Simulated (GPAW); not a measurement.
# Dielectric function and optical constants of Al

Aim: the dielectric function of Al, and the optical constants that follow from it.

Calculated with GPAW 26.7.0; DFT, LDA, plane-wave PAW (GPAW data sets), scalar-relativistic, RPA, optical limit.

This is a report of a sequence of runs, with most program output left out.

### Step 1. The starting structure

It takes space group Fm-3m (No. 225, cubic). Conventional cell: a = 4.050 Å, b = 4.050 Å, c = 4.050 Å, α = 90.00°, β = 90.00°, γ = 90.00°. Nearest to Al lie 12 Al at 2.86 Å.

### Step 2. Ground state

First the ground state: is it a metal or has it a gap?

This step: DFT, LDA, plane-wave PAW (GPAW data sets), scalar-relativistic, ground state (GPAW 26.7.0).

Contents of gs.py:

```python
from ase import Atoms
from ase.dft.bandgap import bandgap
from gpaw import GPAW, PW, FermiDirac

atoms = Atoms(['Al'],
              cell=[[0.000000000000, 2.024805000000, 2.024805000000],
                    [2.024805000000, 0.000000000000, 2.024805000000],
                    [2.024805000000, 2.024805000000, 0.000000000000]],
              scaled_positions=[[0.000000000000, 0.000000000000, 0.000000000000]],
              pbc=[True, True, True])
atoms.calc = GPAW(mode=PW(500), xc='LDA', kpts={'size': (9, 9, 9), 'gamma': True},
                  occupations=FermiDirac(0.05), maxiter=150, txt='gs.txt')
print('energy (eV)', atoms.get_potential_energy())
print('Fermi level (eV)', atoms.calc.get_fermi_level())
print('valence electrons', atoms.calc.get_number_of_electrons())
print('gap (eV)', bandgap(atoms.calc, output=None)[0])
print('direct gap (eV)', bandgap(atoms.calc, direct=True, output=None)[0])
atoms.calc.write('gs.gpw')
```

Launch:

```sh
> OMP_NUM_THREADS=1 python gs.py
```

Elapsed: 2.5 s, on 1 thread of Arm Neoverse V1, shared host; peak memory 0.11 GiB.

This step gave:

| Quantity | Value |
| --- | --- |
| energy | -4.141 eV |
| Fermi energy | 6.875 eV |
| electrons | 3 |

There are states at the Fermi level within the smearing, so the occupations stay smeared and the carriers get a Drude term.

### Step 3. Bands for the response

The response needs many more empty bands than the density does.

This step: DFT, LDA, plane-wave PAW (GPAW data sets), scalar-relativistic, bands at fixed density (GPAW 26.7.0).

Contents of nscf.py:

```python
from ase.dft.bandgap import bandgap
from gpaw import GPAW, FermiDirac

calc = GPAW('gs.gpw').fixed_density(kpts={'size': (15, 15, 15), 'gamma': True}, nbands=19, convergence={'bands': 13},
                                    occupations=FermiDirac(0.05), txt='nscf.txt')
print('gap (eV)', bandgap(calc, output=None)[0])
print('direct gap (eV)', bandgap(calc, direct=True, output=None)[0])
print('top band over the Fermi level (eV)', min(calc.get_eigenvalues(kpt=k)[12] for k in range(len(calc.get_ibz_k_points()))) - calc.get_fermi_level())
calc.write('full.gpw', mode='all')
```

Launch:

```sh
> OMP_NUM_THREADS=1 python nscf.py
```

It took 12 s on 1 thread; peak memory 0.14 GiB.

### Step 4. Dielectric function, RPA

Local fields let the induced charge screen the field inside the cell, which as a rule lowers ε, most along directions where the density is uneven.

This step: DFT, LDA, plane-wave PAW (GPAW data sets), scalar-relativistic, RPA, optical limit (GPAW 26.7.0).

Contents of df.py:

```python
from gpaw.response.df import DielectricFunction

df = DielectricFunction('full.gpw', frequencies={'type': 'nonlinear', 'domega0': 0.03, 'omega2': 8},
                        ecut=50,
                        eta=0.15,
                        nbands=13,
                        rate=0.05,
                        txt='df.txt')
for direction in ['x']:
    df.get_dielectric_function(xc='RPA', direction=direction, filename=f'df_{direction}.csv')
```

Launch:

```sh
> OMP_NUM_THREADS=1 python df.py
```

Elapsed: 3.6 s, on 1 thread; peak memory 0.16 GiB.

This step gave:

* centre of weight of the strongest loss peak in the window: 11.34 eV

Some rows of df_x.csv (energy; Re and Im without local fields; Re and Im with them):

```text
0.000000, 17718.386092, 0.000000, 17715.372470, 0.000000
0.460735, -178.502912, 219.506508, -174.938906, 218.193892
0.943989, -48.979339, 30.021507, -49.869571, 29.860700
1.451455, -47.900534, 64.398885, -45.536678, 64.381261
1.984998, -25.309237, 8.031701, -25.280896, 7.890788
2.546682, -8.242726, 14.716186, -7.589952, 12.982164
3.138794, -14.301836, 3.298835, -14.326328, 3.451064
3.763875, -8.045433, 1.085343, -8.031434, 1.088731
4.424758, -4.192137, 1.118474, -4.254274, 0.992425
5.124608, -4.762008, 0.800556, -4.834462, 0.918537
5.866977, -2.797774, 0.265139, -2.795599, 0.266845
6.655862, -1.547924, 0.498537, -1.542509, 0.422595
7.495775, -1.448584, 0.184618, -1.454235, 0.201535
8.391833, -0.825650, 0.118043, -0.821146, 0.118112
9.349861, -0.576017, 0.149417, -0.574854, 0.185386
10.376517, -0.203525, 0.067642, -0.200763, 0.069310
11.479449, -0.015271, 0.109215, 0.006873, 0.130834
12.667487, 0.191673, 0.036941, 0.193250, 0.038708
13.950874, 0.321545, 0.032961, 0.320366, 0.038741
```

The Im ε, E ∥ x has structure finer than the step of the table below, so its rows give means over 0.5 eV, whole bins alone (the curve runs from 0.305 to 14.0 eV). Peaks (eV: height): 1.38: 70.9.

Sum at mesh points, not converged in k. Im ε, E ∥ x against photon energy; means over each step:

```csv
photon energy (eV),"Im ε, E ∥ x"
1.0,33.5
1.5,45.0
2.0,8.35
2.5,11.5
3.0,6.57
3.5,1.71
4.0,0.925
4.5,1.54
5.0,1.83
5.5,0.432
6.0,0.259
6.5,0.343
7.0,0.660
7.5,0.206
8.0,0.121
8.5,0.118
9.0,0.207
9.5,0.133
10.0,0.0824
10.5,0.0640
11.0,0.0683
11.5,0.106
12.0,0.0518
12.5,0.0445
13.0,0.0327
13.5,0.0619
```

Values under 1 per cm are given as 1; sum at mesh points, not converged in k. Table of absorption coefficient, E ∥ x by photon energy:

```csv
photon energy (eV),"absorption coefficient, E ∥ x (1/cm)"
0.492,7.5e5
1.010,6.7e5
1.486,1.2e6
1.985,1.0e6
2.508,8.3e5
3.018,1.3e6
3.510,1.1e6
3.980,1.0e6
4.516,8.9e5
4.981,1.2e6
5.515,1.1e6
6.021,9.7e5
6.494,8.8e5
6.985,9.7e5
7.496,9.2e5
8.026,8.2e5
8.516,7.5e5
9.023,6.7e5
9.483,7.0e5
10.026,5.6e5
10.519,4.4e5
11.029,2.4e5
11.479,2.9e5
12.023,89821
12.504,66929
13.000,39601
13.512,81104
```

The Im ε, E ∥ x has structure finer than the step of the table below, so its rows give means over 0.5 eV, whole bins alone (the curve runs from 0.305 to 14.0 eV). Peaks (eV: height): without local fields 1.38: 73.1; with local fields 1.38: 70.9.

Sum at mesh points, not converged in k. Im ε, E ∥ x against photon energy; means over each step:

```csv
photon energy (eV),without local fields,with local fields
1.0,34.2,33.5
1.5,45.8,45.0
2.0,8.49,8.35
2.5,12.2,11.5
3.0,6.08,6.57
3.5,1.67,1.71
4.0,0.940,0.925
4.5,1.78,1.54
5.0,1.59,1.83
5.5,0.409,0.432
6.0,0.261,0.259
6.5,0.383,0.343
7.0,0.609,0.660
7.5,0.186,0.206
8.0,0.118,0.121
8.5,0.120,0.118
9.0,0.211,0.207
9.5,0.114,0.133
10.0,0.0785,0.0824
10.5,0.0631,0.0640
11.0,0.0736,0.0683
11.5,0.0960,0.106
12.0,0.0478,0.0518
12.5,0.0419,0.0445
13.0,0.0338,0.0327
13.5,0.0611,0.0619
```

Sum at mesh points, not converged in k. Table of reflectivity at normal incidence, E ∥ x by photon energy; read off at these points:

```csv
photon energy (eV),"reflectivity at normal incidence, E ∥ x (%)"
0.50,90.9
1.00,84.4
1.50,84.2
1.80,90.4
2.00,89.2
2.50,62.5
3.00,87.1
3.50,91.8
3.64,92.1
4.00,91.3
4.50,78.0
5.00,81.4
5.50,91.0
5.77,92.1
6.00,91.5
6.50,85.0
7.00,66.3
7.50,87.4
7.91,90.2
8.00,89.7
8.50,86.7
9.00,68.0
9.50,81.2
9.68,83.5
10.00,78.1
10.50,76.7
11.00,57.6
11.50,37.9
12.00,27.4
12.50,17.3
13.00,11.1
13.50,7.89
```

The loss function −Im 1/ε at q → 0, E ∥ x has structure finer than the step of the table below, so its rows give means over 0.25 eV, whole bins alone (the curve runs from 0.305 to 14.0 eV). Peaks (eV: height): 11.029: 13.8, 11.710: 12.8.

Sum at mesh points, not converged in k. Loss function −Im 1/ε at q → 0, E ∥ x against energy loss; means over each step:

energy loss (eV), loss function −Im 1/ε at q → 0, E ∥ x and a bar:
```
     0.50        0.0 
     0.75        0.0 
     1.00        0.0 
     1.25        0.0 
     1.50        0.0 
     1.75        0.0 
     2.00        0.0 
     2.25        0.0 
     2.50        0.1 
     2.75        0.0 
     3.00        0.0 
     3.25        0.0 
     3.50        0.0 
     3.75        0.0 
     4.00        0.0 
     4.25        0.0 
     4.50        0.1 
     4.75        0.1 
     5.00        0.1 
     5.25        0.0 
     5.50        0.0 
     5.75        0.0 
     6.00        0.0 
     6.25        0.1 
     6.50        0.1 
     6.75        0.2 #
     7.00        0.2 #
     7.25        0.1 
     7.50        0.1 
     7.75        0.1 
     8.00        0.1 
     8.25        0.2 
     8.50        0.2 
     8.75        0.4 #
     9.00        0.7 ##
     9.25        0.6 ##
     9.50        0.4 #
     9.75        0.5 #
    10.00        0.9 ##
    10.25        1.2 ###
    10.50        2.0 #####
    10.75        4.6 ###########
    11.00       11.9 ##############################
    11.25        9.7 ########################
    11.50        8.6 ######################
    11.75       11.0 ############################
    12.00        4.7 ############
    12.25        2.4 ######
    12.50        1.5 ####
    12.75        0.8 ##
    13.00        0.5 #
    13.25        0.5 #
    13.50        0.6 ##
    13.75        0.7 ##
```

Optical constants at common wavelengths, from n + ik = √ε:

```csv
wavelength (nm),n,k,R (%),1/α
1550,2.18,9.339,91.0,13 nm
1064,3.31,4.921,69.1,17 nm
800,2.51,7.819,86.4,8.1 nm
450,1.66,4.587,76.5,7.8 nm
405,0.54,3.995,88.2,8.1 nm
308,0.17,2.542,91.2,9.6 nm
248,0.34,2.341,81.4,8.4 nm
```

A polished face would reflect 82 % of daylight and look faintly red (CIE x = 0.332, y = 0.336 under D65).

### Step 5. Summary of results

| Quantity | Value |
| --- | --- |
| centre of weight of the strongest loss peak in the window, first axis | 11.3 eV |

At this level (LDA, RPA) Al is a metal. The mesh is too coarse to trust the carriers' weight, the reflectivity or the colour to better than tens of per cent. A polished face would reflect 82 % of daylight and look faintly red (CIE x = 0.332, y = 0.336 under D65). The carriers' damping of 0.05 eV is typed, not computed; it shapes the response at the lowest energies. GPAW's carrier term has the form −ωp²/(ω + i·rate)², which damps like twice the rate and fails at low energy, so the curves leave the lowest energies out. The sum runs over mesh points 0.18 Å⁻¹ apart with no interpolation, so peaks are partly noise of the mesh, and the Drude plasma energy, a sum over the Fermi surface, isn't converged.

[Machine, clock and banner lines and Python warnings are left out of the logs.]

[Logs are printed without paths, hosts, clocks, repeated set-up lines and the standing remarks that a program may print on its own settings, such as how far it seeks lower states.]

[Hosts, paths, dates, database ids (printed as entryN), source tags and the programs' standing remarks are cut or masked in the printed files.]
